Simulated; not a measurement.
# Collinear magnetic orders of Mn3AlC, part 2 of 2

A self-consistent run ends on one state, which hangs on the start. Several orders of Mn3AlC are therefore started and their energies compared.

Plane-wave spin-polarised DFT; first run at PBEsol; each input names its own settings.

So far, largest site moment (μB): step 2 (start 1: ferro +++) 1.79; step 3 (ferrimagnetic, start moments [3.5, 3.5, -3.5, 0.0, 0.0] μB …) 2.07.

In doubt: warnings of the run leave room for a lower electronic state (steps 4, 5), so energies may not be the lowest and differences between runs may mislead.

## Step 4: Run 3 (antiferro q=(0,1/2,1/2) +−+−+−)

Level of this step: PBEsol; plane-wave spin-polarised DFT, collinear, default PAW files, self-consistent single point.

Wavevectors q are in fractions of the reciprocal vectors of the first cell as typed.

The cell is doubled to 10 atoms to hold this order.

File input.yaml:

```yaml
crystal:
  lattice:
    - [3.96074753, 0.0, 0.0]
    - [0.0, 7.92149506, 0.0]
    - [0.0, 3.96074753, 3.96074753]
  atoms:
    - { symbol: Mn, position: [0.0, 0.0, 0.5], spin: 3.5 }
    - { symbol: Mn, position: [0.0, 0.5, 0.5], spin: -3.5 }
    - { symbol: Mn, position: [0.5, 0.25, 0.0], spin: 3.5 }
    - { symbol: Mn, position: [0.5, 0.75, 0.0], spin: -3.5 }
    - { symbol: Mn, position: [0.5, 0.75, 0.5], spin: 3.5 }
    - { symbol: Mn, position: [0.5, 0.25, 0.5], spin: -3.5 }
    - { symbol: Al, position: [0.0, 0.0, 0.0] }
    - { symbol: Al, position: [0.0, 0.5, 0.0] }
    - { symbol: C, position: [0.5, 0.0, 0.5] }
    - { symbol: C, position: [0.5, 0.5, 0.5] }
magnetization:
  spin_polarized: true
kpoints:
  mp_grid: { grid: [8, 4, 8] }
hamiltonian:
  xc: pbesol
scf:
  occupations: { method: fermi_dirac, width: 0.15 }
checkpoint:
  write: ground.run
  compress: false
  write_wavefunctions: false
  write_every: 100000
```

Launch:

```
$ dft run input.yaml --threads 4 --pin off --max-ram 8192MiB --backend cpu --events-out ev --progress --plain --runs-dir out
```

Numbers of over 12 decimals in the logs are rounded to 6 here.

Log:

```text
[...]
Crystal: 10 atoms, lattice volume = 124.269 Å³
Basis set: ecut = 420 eV, 2441 PW (Γ)
Bands: 76, of which v1, the nominal top of the filled ones, is band 52 counted from 1 (51 counted from 0)
Symmetry: 4 space group operations
[...]
k-points: 65 of 256 (time reversal used)
[...]
Starting moments: Σ|m| = 21 μB on 6 of 10 sites
[...]
Per-site moments (μB) at R_I (Å): [(2.123293, 0.816904), (-2.123293, 0.816904), (1.676558, 0.816904), (-1.676558, 0.816904), (1.676558, 0.816904), (-1.676558, 0.816904), (0.00350181, 1.155277), (-0.00350181, 1.155277), (-0.038083, 0.816904), (0.038083, 0.816904)]
Free energy (F): -24756.091272 eV
[...]
Internal energy: -24755.366754 eV  (E = F + TS)
E sigma→0 (E₀):  -24755.729013 eV
Entropy (-TS):   -0.724518 eV (-72.452 meV/atom)
Fermi energy:    13.400576 eV
[...]
[key lines of the parts left out:]
SCF converged after 13 iterations
Magnetization: 0.0000 μB (52.0000 up, 52.0000 down)
```

Elapsed: 38 s, on 4 threads of Arm Neoverse V1, shared host; peak memory 1 GiB.

Site moment by atom:

| atom | site moment (μB) |
| --- | --- |
| Mn1 | 2.12 |
| Mn2 | -2.12 |
| Mn3 | 1.68 |
| Mn4 | -1.68 |
| Mn5 | 1.68 |
| Mn6 | -1.68 |
| Al7 | 0.00 |
| Al8 | 0.00 |
| C9 | -0.04 |
| C10 | 0.04 |

The run ends antiferromagnetic, with moments up to 2.12 μB, 8.10 meV an atom above the first run in free energy.

## Step 5: Start 4: antiferro q=(0,0,1/2) +−+−−+

A self-consistent run from these starting moments shows which magnetic state they lead to.

This order needs a doubled cell of 10 atoms.

This run holds the same structure in another cell (b 7.921 → 3.961 Å, c 5.601 → 7.921 Å, α 45.0 → 90.0°).

input.yaml, the sections that differ from step 4:

```yaml
crystal:
  lattice:
    - [3.96074753, 0.0, 0.0]
    - [0.0, 3.96074753, 0.0]
    - [0.0, 0.0, 7.92149506]
  atoms:
    - { symbol: Mn, position: [0.0, 0.5, 0.25], spin: 3.5 }
    - { symbol: Mn, position: [0.0, 0.5, 0.75], spin: -3.5 }
    - { symbol: Mn, position: [0.5, 0.5, 0.0], spin: 3.5 }
    - { symbol: Mn, position: [0.5, 0.5, 0.5], spin: -3.5 }
    - { symbol: Mn, position: [0.5, 0.0, 0.25], spin: -3.5 }
    - { symbol: Mn, position: [0.5, 0.0, 0.75], spin: 3.5 }
    - { symbol: Al, position: [0.0, 0.0, 0.0] }
    - { symbol: Al, position: [0.0, 0.0, 0.5] }
    - { symbol: C, position: [0.5, 0.5, 0.25] }
    - { symbol: C, position: [0.5, 0.5, 0.75] }
kpoints:
  mp_grid: { grid: [8, 8, 4] }
# magnetization, hamiltonian, scf, checkpoint: as in step 4
```

Log:

```text
[...]
Crystal: 10 atoms, lattice volume = 124.269 Å³
Basis set: ecut = 420 eV, 2435 PW (Γ)
Bands: 76, of which v1, the nominal top of the filled ones, is band 52 counted from 1 (51 counted from 0)
Symmetry: 8 space group operations
[...]
k-points: 45 of 256 (time reversal used)
[...]
Starting moments: Σ|m| = 21 μB on 6 of 10 sites
[...]
Free energy (F): -24755.967451 eV
[...]
Internal energy: -24755.208137 eV  (E = F + TS)
E sigma→0 (E₀):  -24755.587794 eV
Entropy (-TS):   -0.759314 eV (-75.931 meV/atom)
Fermi energy:    13.399258 eV
[...]
[key lines of the parts left out:]
SCF converged after 15 iterations
Magnetization: 0.0000 μB (52.0000 up, 52.0000 down)
```

Run time: 29 s. Hardware: 4 threads; peak memory 0.85 GiB; 1.9 min of CPU time.

The run ends antiferromagnetic, with moments up to 1.94 μB, 20.5 meV an atom above the first run in free energy.

## Step 6: The states side by side

Lowest of the starts tried; no proof of the ground state. Ranking, by row:

| typed order | final state | order kept | energy over the lowest (meV an atom) | energy (meV a magnetic atom) | largest moment (μB) | net moment (μB a cell) | atoms |
| --- | --- | --- | --- | --- | --- | --- | --- |
| ferro +++ | ferromagnetic | yes | 0 | 0 | 1.793 | 5.785 | 5 |
| antiferro q=(0,1/2,1/2) +-+-+- | antiferromagnetic | yes | 8.102 | 13.5 | 2.123 | 0 | 10 |
| antiferro q=(0,0,1/2) +-+--+ | antiferromagnetic | yes | 20.48 | 34.14 | 1.942 | 0 | 10 |
| ferri ++- | ferrimagnetic | yes | 23.18 | 38.64 | 2.072 | 0.714 | 5 |

## Step 7: Do the couplings give these energies?

Couplings from a run on the lowest state (constrained moments), the nearest shells, then any above a tenth of the largest J:

| pair | distance (Å) | mean J (meV) | range within the shell (meV) |
| --- | --- | --- | --- |
| Mn–Mn | 2.80 | -5.33 | 0 |
| Mn–Mn | 3.96 | -2.89 | 11 |
| Mn–Mn | 4.85 | 0.406 | 0 |
| Mn–Mn | 5.60 | 1.90 | 2.0 |
| Mn–Mn | 6.26 | -0.182 | 0 |
| Mn–Mn | 6.86 | -0.408 | 0 |
| Mn–Mn | 7.41 | 0.123 | 0 |
| Mn–Mn | 7.92 | 0.160 | 0.14 |

With E = −Σ J e·e over ordered pairs, summed pair by pair out to 8.40 Å, the orders cost (meV a magnetic atom):

| typed order | self-consistent | from the couplings |
| --- | --- | --- |
| ferro +++ | 0.0 | 0.0 |
| antiferro q=(0,1/2,1/2) +-+-+- | 13.5 | -24.8 |
| antiferro q=(0,0,1/2) +-+--+ | 34.1 | -37.5 |
| ferri ++- | 38.6 | -42.9 |

## Step 8: Outcome

* lowest state found: ferromagnetic (typed ferro +++)
* largest site moment in that state: 1.79 μB
* net moment a cell in that state: 5.79 μB
* next state: antiferromagnetic, 13.5 meV a magnetic atom higher

In words: Of the runs that finished, the ferromagnetic state from the start «ferro +++» lies lowest, with moments up to 1.79 μB, 14 meV a magnetic atom below the next, an antiferromagnetic state. A coupling run on the lowest state with moments reads a negative rotation (-211 meV a cell at q = (-0.50, -0.50, -0.50) of its cell, a point of a coarse mesh), so another order, collinear or not, may lie lower; for orders in the ranking the self-consistent energies outweigh this reading. The couplings rank the orders otherwise than the self-consistent runs; why was not tested.

What this leaves open: Only free energies at a smearing of 0.15 eV are compared; with states at the Fermi level the differences shift at zero width. Only 4 distinct end states were reached, which is no proof of the ground state: further patterns and wavevectors are not in the ranking. The cell is a computed entry of a database, at its computed volume; whether it is the phase that this substance takes at low temperature was not checked, so the results belong to this structure alone.

[Logs and program files are shortened in this print: banners, set-up blocks, solver, clock and traceback lines can be left out without a mark of their own.]

[Logs are printed without paths, hosts, clocks, repeated set-up lines and the standing remarks that a program may print on its own settings, such as how far it seeks lower states.]

[Hosts, paths, dates, database ids (printed as entryN), source tags and the programs' standing remarks are cut or masked in the printed files.]

[Where a cell is said to come from a database of computed structures, the database is the Materials Project.]
